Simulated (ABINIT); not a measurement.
# SiC (F-43m): a self-consistent loop beyond G0W0, cycle by cycle

Aim: iterate the self-energy on SiC (F-43m) and follow the gap from cycle to cycle.

Main program and level: ABINIT 10.8.3; PBE and many-body steps on it, plane waves.

**Experimental background.**

- Gap 2.4 eV: Tauc optical (indirect) gap of annealed polycrystalline 3C-SiC; UV-VIS spectroscopic ellipsometry, Tauc analysis; film (CVD ultrathin polycrystalline film, annealed, about 5 nm grains) (“On-Demand CMOS-Compatible Fabrication of Ultrathin Self-Aligned SiC Nanowire Arrays”, 2018, pmc:6267454).

- Gap 2.39 eV: band gap at cryogenic temperature; bulk crystal (literature value) (quoted in “Silicon carbide diodes for neutron detection”, 2020, arxiv:2009.14696).

**1. The starting structure**

Symmetry: F-43m, No. 216, cubic system. The conventional cell has a = 4.358 Å, b = 4.358 Å, c = 4.358 Å, α = 90.00°, β = 90.00°, γ = 90.00°. Nearest to Si lie 4 C at 1.89 Å. C has 4 Si at 1.89 Å nearest. Farther neighbours are not listed.

The cell and positions come from the Crystallography Open Database and are kept as given unless a step says otherwise.

**2. Empty states on the mesh, 6×6×6 mesh, 107 bands**

This step: ABINIT 10.8.3; DFT, PBE, plane waves, norm-conserving pseudopotentials.

The sums over transitions need many empty states on a uniform mesh; this step solves for them.

Contents of run.abi:

```
acell 3*1.0 Angstrom
rprim 
  -0.000000000000 2.179000000000 2.179000000000
  2.179000000000 0.000000000000 2.179000000000
  2.179000000000 2.179000000000 -0.000000000000
ntypat 2
znucl 14 6
natom 2
typat 1 2
xred 
  0.000000000000 0.000000000000 0.000000000000
  0.250000000000 0.250000000000 0.250000000000
pp_dirpath "pseudos"
pseudos "Si.upf, C.upf"
ecut 37
ngkpt 6 6 6
nshiftk 1
shiftk 0 0 0
kptopt 1
chksymbreak 0
irdden 1
istwfk *1
nband 107
prtvol 0
optdriver 6
gwr_task "HDIAGO"
paral_kgb 0
occopt 1
indata_prefix "in"
outdata_prefix "out"
tmpdata_prefix "tmp"
```

Started as:

```console
OMP_NUM_THREADS=1 mpirun -n 8 abinit run.abi > log
```

Log:

```text
.Version 10.8.3 of ABINIT. v10.8.2 released Aug 2026.

 Symmetries : space group F-4 3 m (#216); Bravais cF (face-center cubic)
[... echo of the input left out ...]
== DATASET  1 ==================================================================
-   mpi_nproc: 8, omp_nthreads: 1 (-1 if OMP is not activated)

--- !DatasetInfo
iteration_state: {dtset: 1, }
dimensions: {natom: 2, nkpt: 16, mband: 107, nsppol: 1, nspinor: 1, nspden: 1, mpw: 1524, }
cutoff_energies: {ecut:  37.0, pawecutdg:  -1.0, }
[...]
Indirect band gap semiconductor
 Fundamental gap:     1.361 (eV)
   VBM:     6.835 (eV) at k: [ 0.0000E+00,  0.0000E+00,  0.0000E+00]
   CBM:     8.196 (eV) at k: [ 5.0000E-01,  5.0000E-01,  0.0000E+00]
 Direct gap:         4.553 (eV) at k: [ 5.0000E-01,  5.0000E-01,  0.0000E+00]

== END DATASET(S) ==============================================================
================================================================================

 -outvars: echo values of variables after computation  --------
           etotal      0.0000000000E+00
            nband         107
             nkpt          16
          spgroup         216
 [... the other variables as echoed above ...]

 Calculation completed.
```

It took 12 s on 8 MPI ranks of AMD EPYC 7R43, shared host; peak memory 1.5 GiB.

This step gave:

```
gap                                                           : 1.361 eV
k of the valence top                                          : 0, 0, 0
k of the conduction bottom                                    : 0.5, 0.5, 0
least direct gap                                              : 4.553 eV
k points computed                                             : 16
lowest point of the top converged band, above the valence top : 141.1380 eV
```

On this mesh the gap is 1.361 eV.

The density comes from a self-consistent run that is not shown.

**3. Screening, 6×6×6 mesh, 99 bands, screening to 217.7 eV**

The RPA dielectric matrix is built and inverted for each q.

This step: RPA screening on PBE, plane waves, norm-conserving pseudopotentials.

run.abi, as its differences from that of step 2:

```diff
@@ -20,10 +20,11 @@
 chksymbreak 0
-irdden 1
 istwfk *1
-nband 107
-prtvol 0
-optdriver 6
-gwr_task "HDIAGO"
-paral_kgb 0
 occopt 1
+irdwfk 1
+optdriver 3
+nband 99
+ecuteps 8
+inclvkb 2
+awtr 1
+symchi 1
 indata_prefix "in"
```

Log:

```text
.Version 10.8.3 of ABINIT. v10.8.2 released Aug 2026.

 Symmetries : space group F-4 3 m (#216); Bravais cF (face-center cubic)
[... echo of the input left out ...]
== DATASET  1 ==================================================================
-   mpi_nproc: 8, omp_nthreads: 1 (-1 if OMP is not activated)

--- !DatasetInfo
iteration_state: {dtset: 1, }
dimensions: {natom: 2, nkpt: 16, mband: 99, nsppol: 1, nspinor: 1, nspden: 1, mpw: 1524, }
cutoff_energies: {ecut:  37.0, pawecutdg:  -1.0, }
electrons: {nelect:   8.00000000E+00, charge:   0.00000000E+00, occopt:   1.00000000E+00, tsmear:   1.00000000E-02, }

 SCREENING: Calculation of the susceptibility and dielectric matrices

 Based on a program developped by R.W. Godby, V. Olevano, G. Onida, and L. Reining.
 Incorporated in ABINIT by V. Olevano, G.-M. Rignanese, and M. Torrent.
.Using double precision arithmetic ; gwpc =  8

[... cell and pseudopotentials left out ...]
--------------------------------------------------------------------------------

 ==== K-mesh for the wavefunctions ====
 Number of points in the irreducible wedge :    16
[... list of points left out ...]
 Together with 24 symmetry operations and time-reversal symmetry
 yields   216 points in the full Brillouin Zone.

 ==== Q-mesh for the screening function ====
 Number of points in the irreducible wedge :    16
[... list of points left out ...]
 Together with 24 symmetry operations and time-reversal symmetry
 yields   216 points in the full Brillouin Zone.

 setmesh: FFT mesh size selected  =    24x   24x   24
          total number of points  =        13824

 vcoul_init : cutoff-mode = AUXILIARY_FUNCTION
 q-points for optical limit:   1
     1)      0.000010    0.000020    0.000030

- screening: taking advantage of time-reversal symmetry
- Maximum band index for partially occupied states nbvw = 4
- Remaining bands to be divided among processors   nbcw = 95
- Number of bands treated by each node ~11

 Number of electrons calculated from density =    8.0000; Expected =    8.0000
 average of density, n =  0.057292
 r_s =    1.6092
 omega_plasma =   23.0888 [eV]

 calculating chi0 at frequencies [eV] :
  1    0.000000E+00    0.000000E+00
  2    0.000000E+00    2.308880E+01

--------------------------------------------------------------------------------
  q-point number  1        q = ( 0.000000, 0.000000, 0.000000) [r.l.u.]
--------------------------------------------------------------------------------
[... chi0 elements left out ...]
 For q-point:  0.000010 0.000020 0.000030
  dielectric constant =   7.0822
  dielectric constant without local fields =   7.7434

  Average fulfillment of the sum rule on Im[epsilon] for q-point    1 :     91.32  [%]
[... wings left out ...]
  q-point number  2        q = ( 0.166667, 0.000000, 0.000000) [r.l.u.]
--------------------------------------------------------------------------------
[... chi0 elements left out ...]
  Average fulfillment of the sum rule on Im[epsilon] for q-point    2 :     95.94  [%]

 [... 14 further q-points ...]
```

Elapsed: 38 s, on 8 MPI ranks; peak memory 1.2 GiB.

This step gave:

| Item | Value |
| --- | --- |
| ε∞ with local fields, on this mesh, along the program's q direction | 7.082 |
| the same without local fields | 7.743 |
| plasma frequency | 23.09 eV |
| plane waves in the screening matrix | 169 |

Local fields lower ε∞ by 9 %.

**4. G0W0**

The self-energy is evaluated for the states that the input lists, and the levels follow from it, in one-shot runs by the linearised quasiparticle equation.

This step: G0W0 on PBE, plane waves, norm-conserving pseudopotentials.

run.abi, as its differences from that of step 3:

```diff
@@ -23,8 +23,17 @@
 irdwfk 1
-optdriver 3
+optdriver 4
 nband 99
+gwcalctyp 0
+ecutsigx 37
+symsigma 1
+nkptgw 2
+kptgw 
+  0.0000000000 0.0000000000 0.0000000000
+  0.5000000000 0.5000000000 0.0000000000
+bdgw 
+  2 8
+  3 6
 ecuteps 8
-inclvkb 2
-awtr 1
-symchi 1
+irdscr 1
+ppmodel 1
 indata_prefix "in"
```

Log:

```text
.Version 10.8.3 of ABINIT. v10.8.2 released Aug 2026.

 Symmetries : space group F-4 3 m (#216); Bravais cF (face-center cubic)
[... echo of the input left out ...]
== DATASET  1 ==================================================================
-   mpi_nproc: 8, omp_nthreads: 1 (-1 if OMP is not activated)

--- !DatasetInfo
iteration_state: {dtset: 1, }
dimensions: {natom: 2, nkpt: 16, mband: 99, nsppol: 1, nspinor: 1, nspden: 1, mpw: 1524, }
cutoff_energies: {ecut:  37.0, pawecutdg:  -1.0, }
electrons: {nelect:   8.00000000E+00, charge:   0.00000000E+00, occopt:   1.00000000E+00, tsmear:   1.00000000E-02, }

 SIGMA: Calculation of the GW corrections

 Based on a program developped by R.W. Godby, V. Olevano, G. Onida, and L. Reining.
 Incorporated in ABINIT by V. Olevano, G.-M. Rignanese, and M. Torrent.
.Using double precision arithmetic ; gwpc =  8

[... cell and pseudopotentials left out ...]
--------------------------------------------------------------------------------

 ==== K-mesh for the wavefunctions ====
 Number of points in the irreducible wedge :    16
[... list of points left out ...]
 Together with 24 symmetry operations and time-reversal symmetry
 yields   216 points in the full Brillouin Zone.

 ==== Q-mesh for screening function ====
 Number of points in the irreducible wedge :    16
[... list of points left out ...]
 Together with 24 symmetry operations and time-reversal symmetry
 yields   216 points in the full Brillouin Zone.

 vcoul_init : cutoff-mode = AUXILIARY_FUNCTION
 q-points for optical limit:   1
     1)      0.000010    0.000020    0.000030
 setmesh: FFT mesh size selected  =    32x   32x   32
          total number of points  =        32768

 Number of electrons calculated from density =    8.0000; Expected =    8.0000
 average of density, n =  0.057292
 r_s =    1.6092
 omega_plasma =   23.0888 [eV]

 === KS Band Gaps ===
  >>>> For spin  1
   Minimum direct gap =   4.5530 [eV], located at k-point      :   0.5000  0.5000  0.0000
   Fundamental gap    =   1.3613 [eV], Top of valence bands at :   0.0000  0.0000  0.0000
                                       Bottom of conduction at :   0.5000  0.5000  0.0000
 SIGMA fundamental parameters:
 PLASMON POLE MODEL  1
 number of plane-waves for SigmaX                 1459
 number of plane-waves for SigmaC and W            169
 number of plane-waves for wavefunctions          1459
 number of bands                                    99
 number of independent spin polarizations            1
 number of spinorial components                      1
 number of k-points in IBZ                          16
 number of q-points in IBZ                          16
 number of symmetry operations                      24
 number of k-points in BZ                          216
 number of q-points in BZ                          216
 number of frequencies for dSigma/dE                 9
 frequency step for dSigma/dE [eV]                0.25
 number of omega for Sigma on real axis              0
 max omega for Sigma on real axis  [eV]           0.00
 zcut for avoiding poles [eV]                     0.10

 EPSILON^-1 parameters (SCR file):
 dimension of the eps^-1 matrix on file            169
 dimension of the eps^-1 matrix used               169
 number of plane-waves for wavefunctions          1459
 number of bands                                    99
 number of q-points in IBZ                          16
 number of frequencies                               2
 number of real frequencies                          1
 number of imag frequencies                          1

 matrix elements of self-energy operator (all in [eV])

 Perturbative Calculation

--- !SelfEnergy_ee
iteration_state: {dtset: 1, }
kpoint     : [   0.000,    0.000,    0.000, ]
spin       : 1
KS_gap     :    6.223
QP_gap     :    7.132
Delta_QP_KS:    0.909
data: !SigmaeeData |
     Band     E0 <VxcDFT>   SigX SigC(E0)      Z dSigC/dE  Sig(E)    E-E0       E
        2   6.835 -14.930 -17.579   1.919   0.792  -0.262 -15.508  -0.578   6.257
        3   6.835 -14.930 -17.579   1.919   0.792  -0.262 -15.508  -0.578   6.257
        4   6.835 -14.930 -17.579   1.919   0.792  -0.262 -15.508  -0.578   6.257
        5  13.058 -13.213  -7.543  -5.252   0.790  -0.266 -12.883   0.330  13.389
        6  14.146 -11.327  -5.827  -5.115   0.805  -0.241 -11.017   0.310  14.456
        7  14.146 -11.327  -5.827  -5.115   0.805  -0.241 -11.017   0.310  14.456
        8  14.146 -11.327  -5.827  -5.115   0.805  -0.241 -11.017   0.310  14.456

--- !SelfEnergy_ee
iteration_state: {dtset: 1, }
kpoint     : [   0.500,    0.500,    0.000, ]
spin       : 1
KS_gap     :    4.553
QP_gap     :    5.586
Delta_QP_KS:    1.033
data: !SigmaeeData |
     Band     E0 <VxcDFT>   SigX SigC(E0)      Z dSigC/dE  Sig(E)    E-E0       E
        3   3.643 -13.567 -17.441   2.741   0.783  -0.277 -14.454  -0.887   2.757
        4   3.643 -13.567 -17.441   2.741   0.783  -0.277 -14.454  -0.887   2.757
        5   8.196 -10.505  -6.372  -3.955   0.820  -0.220 -10.359   0.147   8.343
        6  11.168 -10.770  -5.961  -4.423   0.822  -0.216 -10.453   0.317  11.486

== END DATASET(S) ==============================================================
================================================================================

 -outvars: echo values of variables after computation  --------
           etotal      0.0000000000E+00
            nband          99
             nkpt          16
          spgroup         216
 [... the other variables as echoed above ...]

 Calculation completed.
```

Elapsed: 14 s, on 8 MPI ranks; peak memory 1.2 GiB.

Numbers from this step:

| Property | Result |
| --- | --- |
| G0W0 gap on the points computed | 2.086 eV |
| starting gap on the mesh | 1.361 eV |
| k of the valence top | 0, 0, 0 |
| k of the conduction bottom | 0.5, 0.5, 0 |
| Z at the valence top | 0.792 |
| Z at the conduction bottom | 0.82 |
| least direct G0W0 gap on the computed points | 5.586 eV |

The gap on the mesh goes from 1.36 eV to 2.09 eV, a correction of +0.72 eV.

**5. QSGW, cycle 1**

This step: QSGW on PBE, plane waves, norm-conserving pseudopotentials.

run.abi, as its differences from that of step 4:

```diff
@@ -25,12 +25,40 @@
 nband 99
-gwcalctyp 0
+gwcalctyp 28
 ecutsigx 37
-symsigma 1
-nkptgw 2
+symsigma 0
+nkptgw 16
 kptgw 
   0.0000000000 0.0000000000 0.0000000000
+  0.1666666667 0.0000000000 0.0000000000
+  0.3333333333 0.0000000000 0.0000000000
+  0.5000000000 0.0000000000 0.0000000000
+  0.1666666667 0.1666666667 0.0000000000
+  0.3333333333 0.1666666667 0.0000000000
+  0.5000000000 0.1666666667 0.0000000000
+  -0.3333333333 0.1666666667 0.0000000000
+  -0.1666666667 0.1666666667 0.0000000000
+  0.3333333333 0.3333333333 0.0000000000
+  0.5000000000 0.3333333333 0.0000000000
+  -0.3333333333 0.3333333333 0.0000000000
   0.5000000000 0.5000000000 0.0000000000
+  0.5000000000 0.3333333333 0.1666666667
+  -0.3333333333 0.3333333333 0.1666666667
+  -0.3333333333 0.5000000000 0.1666666667
 bdgw 
-  2 8
-  3 6
+  1 14
+  1 14
+  1 14
+  1 14
+  1 14
+  1 14
+  1 14
+  1 14
+  1 14
+  1 14
+  1 14
+  1 14
+  1 14
+  1 14
+  1 14
+  1 14
 ecuteps 8
@@ -38,2 +66,3 @@
 ppmodel 1
+rhoqpmix 0.3
 indata_prefix "in"
```

Log:

```text
.Version 10.8.3 of ABINIT. v10.8.2 released Aug 2026.

 Symmetries : space group F-4 3 m (#216); Bravais cF (face-center cubic)
[... echo of the input left out ...]
== DATASET  1 ==================================================================
-   mpi_nproc: 8, omp_nthreads: 1 (-1 if OMP is not activated)

--- !DatasetInfo
iteration_state: {dtset: 1, }
dimensions: {natom: 2, nkpt: 16, mband: 99, nsppol: 1, nspinor: 1, nspden: 1, mpw: 1524, }
cutoff_energies: {ecut:  37.0, pawecutdg:  -1.0, }
electrons: {nelect:   8.00000000E+00, charge:   0.00000000E+00, occopt:   1.00000000E+00, tsmear:   1.00000000E-02, }

 SIGMA: Calculation of the GW corrections

 Based on a program developped by R.W. Godby, V. Olevano, G. Onida, and L. Reining.
 Incorporated in ABINIT by V. Olevano, G.-M. Rignanese, and M. Torrent.
.Using double precision arithmetic ; gwpc =  8

[... cell and pseudopotentials left out ...]
--------------------------------------------------------------------------------

 ==== K-mesh for the wavefunctions ====
 Number of points in the irreducible wedge :    16
[... list of points left out ...]
 Together with 24 symmetry operations and time-reversal symmetry
 yields   216 points in the full Brillouin Zone.

 ==== Q-mesh for screening function ====
 Number of points in the irreducible wedge :    16
[... list of points left out ...]
 Together with 24 symmetry operations and time-reversal symmetry
 yields   216 points in the full Brillouin Zone.

 vcoul_init : cutoff-mode = AUXILIARY_FUNCTION
 q-points for optical limit:   1
     1)      0.000010    0.000020    0.000030
 setmesh: FFT mesh size selected  =    32x   32x   32
          total number of points  =        32768

 Number of electrons calculated from density =    8.0000; Expected =    8.0000
[...]
QP_gap     :    9.860
Delta_QP_KS:    1.610
data: !SigmaeeData |
     Band     E_DFT   <VxcDFT>   E(N-1)  <Hhartree>   SigX  SigC[E(N-1)]    Z     dSigC/dE  Sig[E(N)]  DeltaE  E(N)_pert E(N)_diago
[...]
--- !SelfEnergy_ee
iteration_state: {dtset: 1, }
kpoint     : [  -0.333,    0.500,    0.167, ]
spin       : 1
KS_gap     :    8.384
QP_gap     :    9.992
Delta_QP_KS:    1.608
data: !SigmaeeData |
     Band     E_DFT   <VxcDFT>   E(N-1)  <Hhartree>   SigX  SigC[E(N-1)]    Z     dSigC/dE  Sig[E(N)]  DeltaE  E(N)_pert E(N)_diago
[...]
13    31.796   -11.973    31.796    43.769    -3.264    -9.032     1.000     0.000   -12.297    -0.323    31.472    31.444
       14    33.957   -10.806    33.957    44.763    -2.566    -9.473     1.000     0.000   -12.039    -1.233    32.724    32.769

 New Fermi energy :        2.659553E-01 Ha ,    7.237011E+00 eV
 New Exchange energy :    -2.730906E+00 Ha ,   -7.431174E+01 eV

 === QP Band Gaps ===
  >>>> For spin  1
   Minimum direct gap =   5.8727 [eV], located at k-point      :   0.5000  0.5000  0.0000
   Fundamental gap    =   2.2761 [eV], Top of valence bands at :   0.0000  0.0000  0.0000
                                       Bottom of conduction at :   0.5000  0.5000  0.0000

 writing QP data on file : out_QPS

 Convergence of QP corrections
 >>>>> For spin  1 <<<<<
.  kptgw no:  1; Maximum DeltaE = (  -1.136   0.011) for band index:  1
.  kptgw no:  2; Maximum DeltaE = (  -1.153   0.021) for band index:  1
.  kptgw no:  3; Maximum DeltaE = (  -1.328   0.000) for band index:  2
[...]
.  kptgw no: 15; Maximum DeltaE = (  -1.521  -0.118) for band index: 14
.  kptgw no: 16; Maximum DeltaE = (  -1.397   0.002) for band index:  1

== END DATASET(S) ==============================================================
================================================================================

 -outvars: echo values of variables after computation  --------
           etotal      0.0000000000E+00
            nband          99
             nkpt          16
          spgroup         216
 [... the other variables as echoed above ...]

 Calculation completed.
```

Elapsed: 8.2 min, on 8 MPI ranks; peak memory 2 GiB.

Numbers from this step:

| Quantity | Value |
| --- | --- |
| quasiparticle gap on the mesh | 2.276 eV |
| gap of the density functional on the mesh | 1.361 eV |
| k of the valence top | 0, 0, 0 |
| k of the conduction bottom | 0.5, 0.5, 0 |
| Z at the valence top | 1 |
| Z at the conduction bottom | 1 |
| least direct quasiparticle gap on the computed points | 5.873 eV |

Against G0W0 in ABINIT (6×6×6 mesh, 99 bands, screening to 217.7 eV, Godby-Needs plasmon pole), the gap moves by +0.190 eV.

[end of part 1 of 4]

[Paths, hosts, dates, memory and timing lines, banners, echoed tables and standing remarks are left out of the program output.]

[Logs are printed without paths, hosts, clocks, repeated set-up lines and the standing remarks that a program may print on its own settings, such as how far it seeks lower states.]

[Runs of the session that timed out or met a known fault of the program may be left out.]

[Hosts, paths, dates, database ids (printed as entryN), source tags and the programs' standing remarks are cut or masked in the printed files.]

[G0W0 gaps are taken among the corrected bands and points alone; a level outside them can change the order at an edge.]

[Where the unnamed code stands beside ABINIT at settings called matched, ABINIT's density can come from a denser mesh and the files from another edition; pairs whose starting gaps differed by over 0.03 eV were left out, so agreement reads better than it is.]
